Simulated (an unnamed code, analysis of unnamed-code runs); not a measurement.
**Migration in LaScO3 (Pnma): V_O hop (2.9 Å), charge 0**

How high is the barrier when O changes place in LaScO3 (Pnma)? The case: V_O hop (2.9 Å), charge 0, in a cell of 40 host atoms with 1 O taken out.

Program: the unnamed code. Level of theory: plane-wave PAW DFT, PBE; nudged elastic band between two relaxed defect structures. Results are calculated unless marked as measured.

## Step 1: The starting structure

The cell holds 39 atoms: 8 La, 8 Sc and 23 O. Cell: a = 9.939 Å, b = 8.156 Å, c = 10.018 Å, α = 65.4°, β = 48.2°, γ = 66.4°. It derives from LaScO3 (space group Pnma). Nearest the centre at fractional (0.316, 0.086, 0.032): O36 at 1.47 Å, Sc14 at 1.52 Å, La5 at 2.17 Å, La1 at 2.55 Å, O38 at 2.62 Å, O31 at 2.62 Å, O26 at 2.70 Å, Sc11 at 2.97 Å.

The cell's shortest repeat is 8.2 Å.

## Step 2: Relaxation of the start point, charge 0

The ends come first: from an unrelaxed start the top is counted from too high an energy, and the barrier comes out too low. Small random displacements break the symmetry of the ideal sites, so that the defect can distort if it gains by it.

The input, q0.start/input.yaml:

```yaml
crystal:
  lattice:
    - [0.0, 8.14383348, 5.69789441]
    - [5.83496955, 0.0, 5.69789441]
    - [5.83496955, 8.14383348, 0.0]
  atoms:
    - { symbol: La, position: [0.15377151, 0.85806603, 0.09622849] }
    - { symbol: La, position: [0.65377151, 0.35806603, 0.59622849] }
    - { symbol: La, position: [0.35806603, 0.15377151, 0.39193397] }
    - { symbol: La, position: [0.85806603, 0.65377151, 0.89193397] }
    - { symbol: La, position: [0.14193397, 0.34622849, 0.10806603] }
    - { symbol: La, position: [0.64193397, 0.84622849, 0.60806603] }
    - { symbol: La, position: [0.34622849, 0.64193397, 0.40377151] }
    - { symbol: La, position: [0.84622849, 0.14193397, 0.90377151] }
    - { symbol: Sc, position: [0.25, 0.75, 0.75] }
    - { symbol: Sc, position: [0.75, 0.25, 0.25] }
    - { symbol: Sc, position: [0.25, 0.25, 0.75] }
    - { symbol: Sc, position: [0.75, 0.75, 0.25] }
    - { symbol: Sc, position: [0.0, 0.5, 0.5] }
    - { symbol: Sc, position: [0.5, 0.0, 0.0] }
    - { symbol: Sc, position: [0.0, 0.0, 0.5] }
    - { symbol: Sc, position: [0.5, 0.5, 0.0] }
    - { symbol: O, position: [0.30693376, 0.59194801, 0.94306624] }
    - { symbol: O, position: [0.80693376, 0.09194801, 0.44306624] }
    - { symbol: O, position: [0.09194801, 0.30693376, 0.65805199] }
    - { symbol: O, position: [0.59194801, 0.80693376, 0.15805199] }
    - { symbol: O, position: [0.90805199, 0.69306624, 0.34194801] }
    - { symbol: O, position: [0.19306624, 0.90805199, 0.55693376] }
    - { symbol: O, position: [0.69306624, 0.40805199, 0.05693376] }
    - { symbol: O, position: [0.17650896, 0.52702004, 0.76964742] }
    - { symbol: O, position: [0.67650896, 0.02702004, 0.26964742] }
    - { symbol: O, position: [0.02702004, 0.17650896, 0.02682359] }
    - { symbol: O, position: [0.52702004, 0.67650896, 0.52682359] }
    - { symbol: O, position: [0.27682359, 0.51964742, 0.27702004] }
    - { symbol: O, position: [0.77682359, 0.01964742, 0.77702004] }
    - { symbol: O, position: [0.01964742, 0.27682359, 0.42650896] }
    - { symbol: O, position: [0.51964742, 0.77682359, 0.92650896] }
    - { symbol: O, position: [0.32349104, 0.97297996, 0.73035258] }
    - { symbol: O, position: [0.82349104, 0.47297996, 0.23035258] }
    - { symbol: O, position: [0.47297996, 0.32349104, 0.47317641] }
    - { symbol: O, position: [0.97297996, 0.82349104, 0.97317641] }
    - { symbol: O, position: [0.22317641, 0.98035258, 0.22297996] }
    - { symbol: O, position: [0.72317641, 0.48035258, 0.72297996] }
    - { symbol: O, position: [0.48035258, 0.22317641, 0.07349104] }
    - { symbol: O, position: [0.98035258, 0.72317641, 0.57349104] }
basis:
  ecutwfc: 420
  xc_grid: 2
hamiltonian:
  xc: pbe
kpoints:
  mp_grid: { grid: [1, 1, 1], shift: [0.25, 0.25, 0.25] }
scf:
  occupations: { method: fixed }
  max_iter: 80
output:
  forces: true
relax:
  f_tol: 0.015
  max_steps: 70
  random_displacement: { amplitude: 0.03, seed: 1194 }
```

Run with:

```console
dft run input.yaml --threads 4 --pin off --max-ram 7536MiB --backend cpu --events-out ev --progress --plain --runs-dir out
```

Numbers of over 12 decimals in the logs are rounded to 6 here.

Output:

```text
[... repeated set-up lines and file paths are left out, and long positions are rounded to six places ...]
The last accepted step is kept in <dir> (removed where the run ends without a failure and the disk answers)
Engine: dft, aarch64-unknown-linux-gnu
Pseudopotentials: kind: paw
Pseudopotential: La, paw, valence charge 11, recommended cutoff 420 eV (normal), La.paw
Pseudopotential: Sc, paw, valence charge 11, recommended cutoff 420 eV (normal), Sc.paw
Pseudopotential: O, paw, valence charge 6, recommended cutoff 420 eV (normal), O.paw
Functional definition: PBE
  parameter kappa = 0.804
  parameter beta = 0.066725
  exchange = pbe_x(kappa = kappa, mu = beta*pi^2/3)
  correlation = pbe_c(beta = beta)
Crystal: 39 atoms, lattice volume = 541.517 Å³
Basis set: ecut = 420 eV, 10651 PW (Γ), exchange–correlation on 144×120×144 points (8 copies of the dense FFT grid, shifted against one another)
Bands: 196, of which v1, the nominal top of the filled ones, is band 157 counted from 1 (156 counted from 0)
Symmetry: 1 space group operations
k-points: 1
Non-local potential: La, projectors of the file, l = 0: 3, l = 1: 2, l = 2: 2, l = 3: 3
Non-local potential: Sc, projectors of the file, l = 0: 3, l = 1: 2, l = 2: 3, l = 3: 1
Non-local potential: O, projectors of the file, l = 0: 2, l = 1: 2, l = 2: 1
PAW form: soft (Blöchl's): semilocal exchange-correlation on the pseudo side does not see the compensation charge
PAW one-centre angular grid: La, 590 points (default); XC on 64 Gauss nodes
PAW one-centre angular grid: Sc, 590 points (default); XC on 64 Gauss nodes
PAW one-centre angular grid: O, 110 points (default); XC on 64 Gauss nodes
Initial density: superposition of atomic densities (neutral atoms: chi_scale 0, normalization atom), corrected by the library's trained network
Initial wavefunctions: pseudopotential atomic-orbital guess
Functional: x = pbe(κ = 0.804, μ = 0.219515), c = pbe(β = 0.066725)
SCF iter   1: F=—  HF=-80214.940126 eV  |F-HF|=—  |Δ(HF+E_count)|=         —  Δρ=4.35e-3  dr2=1.63e-1  ethr=1.77e-3  ⟨swp⟩=4.0  Hψ=680  notcnv=0  defer=36
preconditioner: auto → Resta (q_TF=auto, 2.491 Å⁻¹)  ε∞=5.5  [insulator: Δε(μ)=1.228 eV  Ē_g=11.535 eV  n_scr=130 (ndim 8)  ℏωp=24.4 eV  f_vac=0.000  ε∞_Penn≈5.5]
SCF iter   2: F=—  HF=-80214.916130 eV  |F-HF|=—  |Δ(HF+E_count)|=   2.40e-2  Δρ=2.42e-3  dr2=5.14e-2  ethr=5.20e-5  ⟨swp⟩=3.0  Hψ=288  notcnv=0  defer=37
SCF iter   3: F=—  HF=-80214.908868 eV  |F-HF|=—  |Δ(HF+E_count)|=   7.26e-3  Δρ=1.67e-3  dr2=1.73e-2  ethr=1.64e-5  ⟨swp⟩=4.0  Hψ=292  notcnv=0  defer=37
SCF iter   4: F=—  HF=-80214.904936 eV  |F-HF|=—  |Δ(HF+E_count)|=   3.93e-3  Δρ=3.24e-4  dr2=7.56e-4  ethr=5.50e-6  ⟨swp⟩=3.0  Hψ=308  notcnv=0  defer=37
SCF iter   5: F=—  HF=-80214.903762 eV  |F-HF|=—  |Δ(HF+E_count)|=   1.17e-3  Δρ=1.12e-4  dr2=7.62e-5  ethr=2.41e-7  ⟨swp⟩=3.0  Hψ=352  notcnv=0  defer=37
SCF iter   6: F=—  HF=-80214.903772 eV  |F-HF|=—  |Δ(HF+E_count)|=   9.94e-6  Δρ=8.61e-5  dr2=3.42e-5  ethr=2.43e-8  ⟨swp⟩=2.0  Hψ=321  notcnv=0  defer=37
SCF iter   7: F=-80214.903768 eV  HF=-80214.903768 eV  |F-HF|=7.37e-8  |Δ(HF+E_count)|=   4.76e-6  Δρ=1.87e-5  dr2=1.95e-6  ethr=1.79e-9  ⟨swp⟩=4.0  Hψ=666  notcnv=0
SCF 1 converged in 7 iterations: F = -80214.903768 eV  dr2 = 1.95e-6
  greatest PAW one-centre occupation: 0.998 electrons in one spin orbital (limit 2), on the Sc atom at site 11 (counted from 0), in its partial waves of l = 0
relax step   1: F+E_penalty+E_count = -80214.90376752 eV  Δ(F+E_penalty+E_count) = +0.000e0 eV  max|allowed force component| = 7.848e-1 eV/Å  Δτ_max = 0.0000 Å  (7 SCF iters, dr2 threshold 5.63e-6 eV, accepted)
[... the SCF cycles and remarks between the steps are left out from here to the last step ...]
relax step   2: F+E_penalty+E_count = -80214.87890560 eV  Δ(F+E_penalty+E_count) = +2.486e-2 eV  max|allowed force component| = 1.415e0 eV/Å  Δτ_max = 0.1972 Å  (7 SCF iters, dr2 threshold 3.85e-5 eV, rejected (line search))
relax step   3: F+E_penalty+E_count = -80215.15730119 eV  Δ(F+E_penalty+E_count) = -2.535e-1 eV  max|allowed force component| = 1.294e-1 eV/Å  Δτ_max = 0.0986 Å  (9 SCF iters, accepted)
relax step   4: F+E_penalty+E_count = -80215.16997528 eV  Δ(F+E_penalty+E_count) = -1.267e-2 eV  max|allowed force component| = 1.242e-1 eV/Å  Δτ_max = 0.0744 Å  (7 SCF iters, dr2 threshold 1.05e-6 eV, accepted)
relax step   5: F+E_penalty+E_count = -80215.17078007 eV  Δ(F+E_penalty+E_count) = -8.048e-4 eV  max|allowed force component| = 1.579e-1 eV/Å  Δτ_max = 0.0508 Å  (6 SCF iters, dr2 threshold 9.65e-7 eV, accepted)
relax step   6: F+E_penalty+E_count = -80215.17484782 eV  Δ(F+E_penalty+E_count) = -4.068e-3 eV  max|allowed force component| = 7.306e-2 eV/Å  Δτ_max = 0.0453 Å  (5 SCF iters, dr2 threshold 2.30e-5 eV, accepted)
relax step   7: F+E_penalty+E_count = -80215.17731746 eV  Δ(F+E_penalty+E_count) = -2.470e-3 eV  max|allowed force component| = 2.303e-2 eV/Å  Δτ_max = 0.0169 Å  (5 SCF iters, dr2 threshold 1.14e-6 eV, accepted)
relax step   8: F+E_penalty+E_count = -80215.17716913 eV  Δ(F+E_penalty+E_count) = +1.483e-4 eV  max|allowed force component| = 2.049e-2 eV/Å  Δτ_max = 0.0078 Å  (6 SCF iters, rejected (line search))
relax step   9: F+E_penalty+E_count = -80215.17731757 eV  Δ(F+E_penalty+E_count) = -1.107e-7 eV  max|allowed force component| = 2.309e-2 eV/Å  Δτ_max = 0.0000 Å  (6 SCF iters, accepted)
relax step  10: F+E_penalty+E_count = -80215.17717154 eV  Δ(F+E_penalty+E_count) = +1.460e-4 eV  max|allowed force component| = 2.043e-2 eV/Å  Δτ_max = 0.0078 Å  (6 SCF iters, rejected (line search))
SCF iter   1: F=—  HF=-80215.178784 eV  |F-HF|=—  |Δ(HF+E_count)|=         —  Δρ=3.18e-4  dr2=5.86e-4  ethr=1.83e-6  ⟨swp⟩=3.0  Hψ=339  notcnv=0  defer=37
SCF iter   2: F=—  HF=-80215.178679 eV  |F-HF|=—  |Δ(HF+E_count)|=   1.05e-4  Δρ=1.69e-4  dr2=1.68e-4  ethr=1.86e-7  ⟨swp⟩=3.0  Hψ=304  notcnv=0  defer=37
SCF iter   3: F=—  HF=-80215.178625 eV  |F-HF|=—  |Δ(HF+E_count)|=   5.42e-5  Δρ=8.04e-5  dr2=3.13e-5  ethr=5.36e-8  ⟨swp⟩=2.0  Hψ=258  notcnv=0  defer=32
SCF iter   4: F=—  HF=-80215.177571 eV  |F-HF|=—  |Δ(HF+E_count)|=   1.05e-3  Δρ=1.98e-5  dr2=2.00e-6  ethr=9.97e-9  ⟨swp⟩=2.0  Hψ=281  notcnv=0  defer=32
SCF iter   5: F=—  HF=-80215.177571 eV  |F-HF|=—  |Δ(HF+E_count)|=   4.81e-8  Δρ=5.11e-6  dr2=1.41e-7  ethr=6.37e-10  ⟨swp⟩=2.0  Hψ=234  notcnv=0  defer=32
SCF iter   6: F=-80215.177571 eV  HF=-80215.177571 eV  |F-HF|=2.88e-9  |Δ(HF+E_count)|=   6.42e-8  Δρ=1.90e-6  dr2=1.78e-8  ethr=3.18e-11  ⟨swp⟩=5.0  Hψ=638  notcnv=0
SCF 11 converged in 6 iterations: F = -80215.177571 eV  dr2 = 1.78e-8
relax step  11: F+E_penalty+E_count = -80215.17757076 eV  Δ(F+E_penalty+E_count) = -2.532e-4 eV  max|allowed force component| = 1.134e-2 eV/Å  Δτ_max = 0.0039 Å  (6 SCF iters, accepted)
SCF converged after 6 iterations
Free energy (F): -80215.177571 eV
Harris-Foulkes:  -80215.177571 eV  (|F-HF|=2.88e-9)
Internal energy: -80215.177571 eV  (E = F + TS)
E sigma→0 (E₀):  -80215.177571 eV
Fermi energy:    12.556188 eV
--- Per-component energies (eV) ---
  E_band       = -1032.926969
  E_kinetic    = 7685.423264
  E_local      = -15796.728317  (includes V_loc(G=0)·N_el)
  E_nonlocal   = 2499.940833
  E_hartree    = 5622.126975
  E_xc         = -3678.346657
  E_vxc        = -4421.275143  (∫ρ·V_xc dr)
  E_paw        = -54602.963655  (= ΣΔE_a)
  E_vpaw       = -2244.600923  (= ΣTr[D̂ρ^β])
  E_aug_tail   = 0.056278  (compensation charges beyond the density's cutoff)
  E_ewald      = -21944.686292
  E_smearing   = -0.000000  (= −TS)
  E_closure    = -0.000000  (closes the sum)
  Σ components = -80215.177571   (vs F -80215.177571, Δ=0.00e0)
--- Forces (eV/Å), atoms counted from 1 ---
  atom   1  La    -0.00153278    -0.00017659     0.00373834
  atom   2  La     0.00553396    -0.00041370    -0.01134142
  atom   3  La    -0.00100567     0.00129523     0.00017168
  atom   4  La    -0.00110452    -0.00090917    -0.00136703
  atom   5  La    -0.00619844     0.00088232     0.00847081
  atom   6  La     0.00062389     0.00158082    -0.00197812
  atom   7  La     0.00024184     0.00118296    -0.00109314
  atom   8  La     0.00170145    -0.00075332    -0.00093693
  atom   9  Sc    -0.00068749     0.00680292    -0.00042665
  atom  10  Sc     0.00043230     0.00119077    -0.00175079
  atom  11  Sc    -0.00276660     0.00158910     0.00036782
  atom  12  Sc    -0.00070638    -0.00393738    -0.00173820
  atom  13  Sc    -0.00108337     0.00325594    -0.00034468
  atom  14  Sc    -0.00197115    -0.00046442     0.00043088
  atom  15  Sc    -0.00136652    -0.00136499    -0.00341271
  atom  16  Sc    -0.00099866    -0.00709248     0.00036094
  atom  17  O      0.00008640    -0.00124126    -0.00013305
  atom  18  O      0.00111137     0.00139382     0.00212584
  atom  19  O      0.00173783    -0.00116364     0.00031878
  atom  20  O     -0.00047845     0.00012043     0.00026113
  atom  21  O      0.00221820    -0.00032781    -0.00193822
  atom  22  O      0.00071798    -0.00320589     0.00265391
  atom  23  O     -0.00019329     0.00186544     0.00156041
  atom  24  O      0.00077973    -0.00254253    -0.00098672
  atom  25  O     -0.00153707     0.00131101     0.00063338
  atom  26  O      0.00191876    -0.00018828     0.00295660
  atom  27  O     -0.00049890     0.00173144     0.00049941
  atom  28  O      0.00218581     0.00227499    -0.00003810
  atom  29  O     -0.00040187     0.00077335     0.00046272
  atom  30  O     -0.00028802     0.00054436    -0.00036302
  atom  31  O     -0.00012858    -0.00082044    -0.00006627
  atom  32  O      0.00065386    -0.00051066    -0.00041761
  atom  33  O     -0.00288615    -0.00138613     0.00061652
  atom  34  O      0.00117147    -0.00075207     0.00167663
  atom  35  O      0.00279316    -0.00137507    -0.00051333
  atom  36  O      0.00208433     0.00107998     0.00143297
  atom  37  O     -0.00037769    -0.00086531     0.00105851
  atom  38  O      0.00122246     0.00210328    -0.00105965
  atom  39  O     -0.00100532    -0.00145501     0.00010970
  max |Σ_I F_I| component: 3.20e-5 eV/Å
--- Relaxed structure (11 steps of the walk, 8 accepted, 0 SCFs on fresh bases) ---
  F+E_penalty+E_count = -80215.17757076 eV   max|allowed force component| = 1.134e-2 eV/Å
  atoms:
    - { symbol: La, position: [0.158230, 0.863744, 0.091907] }
    - { symbol: La, position: [0.658242, 0.357251, 0.591440] }
    - { symbol: La, position: [0.353751, 0.153992, 0.391838] }
    - { symbol: La, position: [0.858072, 0.649697, 0.895628] }
    - { symbol: La, position: [0.136859, 0.342798, 0.112763] }
    - { symbol: La, position: [0.640398, 0.855760, 0.609610] }
    - { symbol: La, position: [0.350534, 0.635647, 0.406594] }
    - { symbol: La, position: [0.843647, 0.142553, 0.899578] }
    - { symbol: Sc, position: [0.251517, 0.746884, 0.751571] }
    - { symbol: Sc, position: [0.749027, 0.250254, 0.247630] }
    - { symbol: Sc, position: [0.244802, 0.249379, 0.750361] }
    - { symbol: Sc, position: [0.751783, 0.751593, 0.250025] }
    - { symbol: Sc, position: [-4.726052196951658e-5, 0.503698, 0.497909] }
    - { symbol: Sc, position: [0.499924, -0.005069, 0.004753] }
    - { symbol: Sc, position: [0.002889, -0.002835, 0.500691] }
    - { symbol: Sc, position: [0.498732, 0.499863, -0.001715] }
    - { symbol: O, position: [0.304355, 0.590912, 0.945881] }
    - { symbol: O, position: [0.814339, 0.095096, 0.435785] }
    - { symbol: O, position: [0.092588, 0.307645, 0.657735] }
    - { symbol: O, position: [0.592669, 0.806941, 0.156816] }
    - { symbol: O, position: [0.908497, 0.695597, 0.341312] }
    - { symbol: O, position: [0.195203, 0.903873, 0.555472] }
    - { symbol: O, position: [0.694629, 0.404610, 0.054915] }
    - { symbol: O, position: [0.178949, 0.520599, 0.773602] }
    - { symbol: O, position: [0.674535, 0.028399, 0.269454] }
    - { symbol: O, position: [0.031537, 0.177622, 0.028295] }
    - { symbol: O, position: [0.526833, 0.672150, 0.525651] }
    - { symbol: O, position: [0.282090, 0.514614, 0.280310] }
    - { symbol: O, position: [0.771728, 0.029389, 0.771214] }
    - { symbol: O, position: [0.029557, 0.271519, 0.427635] }
    - { symbol: O, position: [0.521600, 0.773097, 0.928174] }
    - { symbol: O, position: [0.321512, 0.972799, 0.728548] }
    - { symbol: O, position: [0.822056, 0.478352, 0.222862] }
    - { symbol: O, position: [0.479005, 0.322194, 0.479322] }
    - { symbol: O, position: [0.969537, 0.826879, 0.968277] }
    - { symbol: O, position: [0.222303, 0.988070, 0.217486] }
    - { symbol: O, position: [0.724439, 0.475621, 0.722243] }
    - { symbol: O, position: [0.478186, 0.223052, 0.070212] }
    - { symbol: O, position: [0.981963, 0.722173, 0.574380] }
```

The job ended after 47 s (4 threads of Arm Neoverse V1, shared host; peak memory 0.99 GiB).

Step by step:

| step | energy less that of the first step (eV) | largest force component (eV/Å) |
| --- | --- | --- |
| 1 | 0.0000 | 0.7848 |
| 2 | 0.0249 | 1.4149 |
| 3 | -0.2535 | 0.1294 |
| 4 | -0.2662 | 0.1242 |
| 5 | -0.2670 | 0.1579 |
| 6 | -0.2711 | 0.0731 |
| 7 | -0.2735 | 0.0230 |
| 8 | -0.2734 | 0.0205 |
| 9 | -0.2735 | 0.0231 |
| 10 | -0.2734 | 0.0204 |
| 11 | -0.2738 | 0.0113 |

Relaxation steps 2, 8, 10 were tried and not accepted.

The atoms that moved most (Å, from the sites as typed, ahead of the random displacement, the mean shift of all atoms taken out):

| atom | dx | dy | dz | length |
| --- | --- | --- | --- | --- |
| O34 | 0.033 | 0.099 | 0.025 | 0.107 |
| O29 | 0.028 | -0.089 | 0.024 | 0.097 |
| O30 | -0.020 | 0.089 | 0.024 | 0.095 |
| La6 | 0.069 | 0.000 | 0.044 | 0.082 |
| O33 | -0.008 | -0.073 | 0.020 | 0.076 |
| O28 | -0.005 | 0.069 | -0.001 | 0.069 |
| O35 | -0.004 | -0.068 | -0.002 | 0.069 |
| O36 | 0.018 | -0.052 | 0.037 | 0.067 |

The relaxed structure:

```xyz
39
Lattice="0.0000 8.1438 5.6979 5.8350 0.0000 5.6979 5.8350 8.1438 0.0000" Properties=species:S:1:pos:R:3 pbc="T T T"
La    5.5762    2.0371    5.8231
La    5.5356   10.1772    5.7862
La    3.1849    6.0720    2.8931
La    9.0169   14.2818    8.5911
La    2.6582    2.0329    2.7330
La    8.5504   10.1799    8.5250
La    6.0814    6.1659    5.6192
La    6.0808   14.1965    5.6193
Sc    8.7434    8.1690    5.6888
Sc    2.9051    8.1166    5.6938
Sc    5.8335    8.1044    2.8158
Sc    5.8444    8.1586    8.5661
Sc    5.8443    4.0545    2.8697
Sc   -0.0018    4.1100    2.8196
Sc    2.9050    4.1011    0.0003
Sc    2.9067    4.0476    5.6899
O     8.9671   10.1817    5.1011
O     3.0977   10.1808    5.1819
O     5.6330    6.1105    2.2805
O     5.6235    6.1037    7.9748
O     6.0503   10.1782    9.1400
O     8.5152    6.1134    6.2624
O     2.6813    6.1042    6.2634
O     7.5516    7.7574    3.9859
O     1.7380    7.6877    4.0052
O     1.2015    0.4873    1.1918
O     6.9891    8.5713    6.8317
O     4.6384    4.5801    4.5395
O     4.6715   12.5655    4.5647
O     4.0795    3.7233    1.7155
O     9.9269   11.8067    7.3771
O     9.9273    8.5515    7.3748
O     4.0916    8.5096    7.4096
O     4.6768    7.8045    4.5651
O    10.4747   15.7812   10.2358
O     7.0344    3.5816    6.8966
O     6.9895   11.7815    6.8378
O     1.7112    4.4661    3.9956
O     7.5654   12.6746    9.7100
```

Neighbours of O36 at the end:

| atom | distance (Å) |
| --- | --- |
| Sc14 | 2.086 |
| Sc15 | 2.148 |
| La1 | 2.380 |
| La5 | 2.623 |
| O30 | 2.930 |
| O38 | 2.978 |
| O31 | 2.983 |
| O18 | 2.988 |
| O22 | 3.001 |
| La7 | 3.036 |

This step gave:

```yaml
free_energy: -80215.1776 eV
largest_move_from_the_ideal_geometry_of_this_structure_a_common_shift_of_the_far_atoms_taken_out: 0.1147 Å
```

The relaxation gained 0.274 eV and ended with a largest force component of 0.011 eV/Å.

(Part 1 of 5 ends here.)

[Logs are printed without paths, hosts, clocks, repeated set-up lines and the standing remarks that a program may print on its own settings, such as how far it seeks lower states.]

[Hosts, paths, dates, database ids (printed as entryN), source tags and the programs' standing remarks are cut or masked in the printed files.]
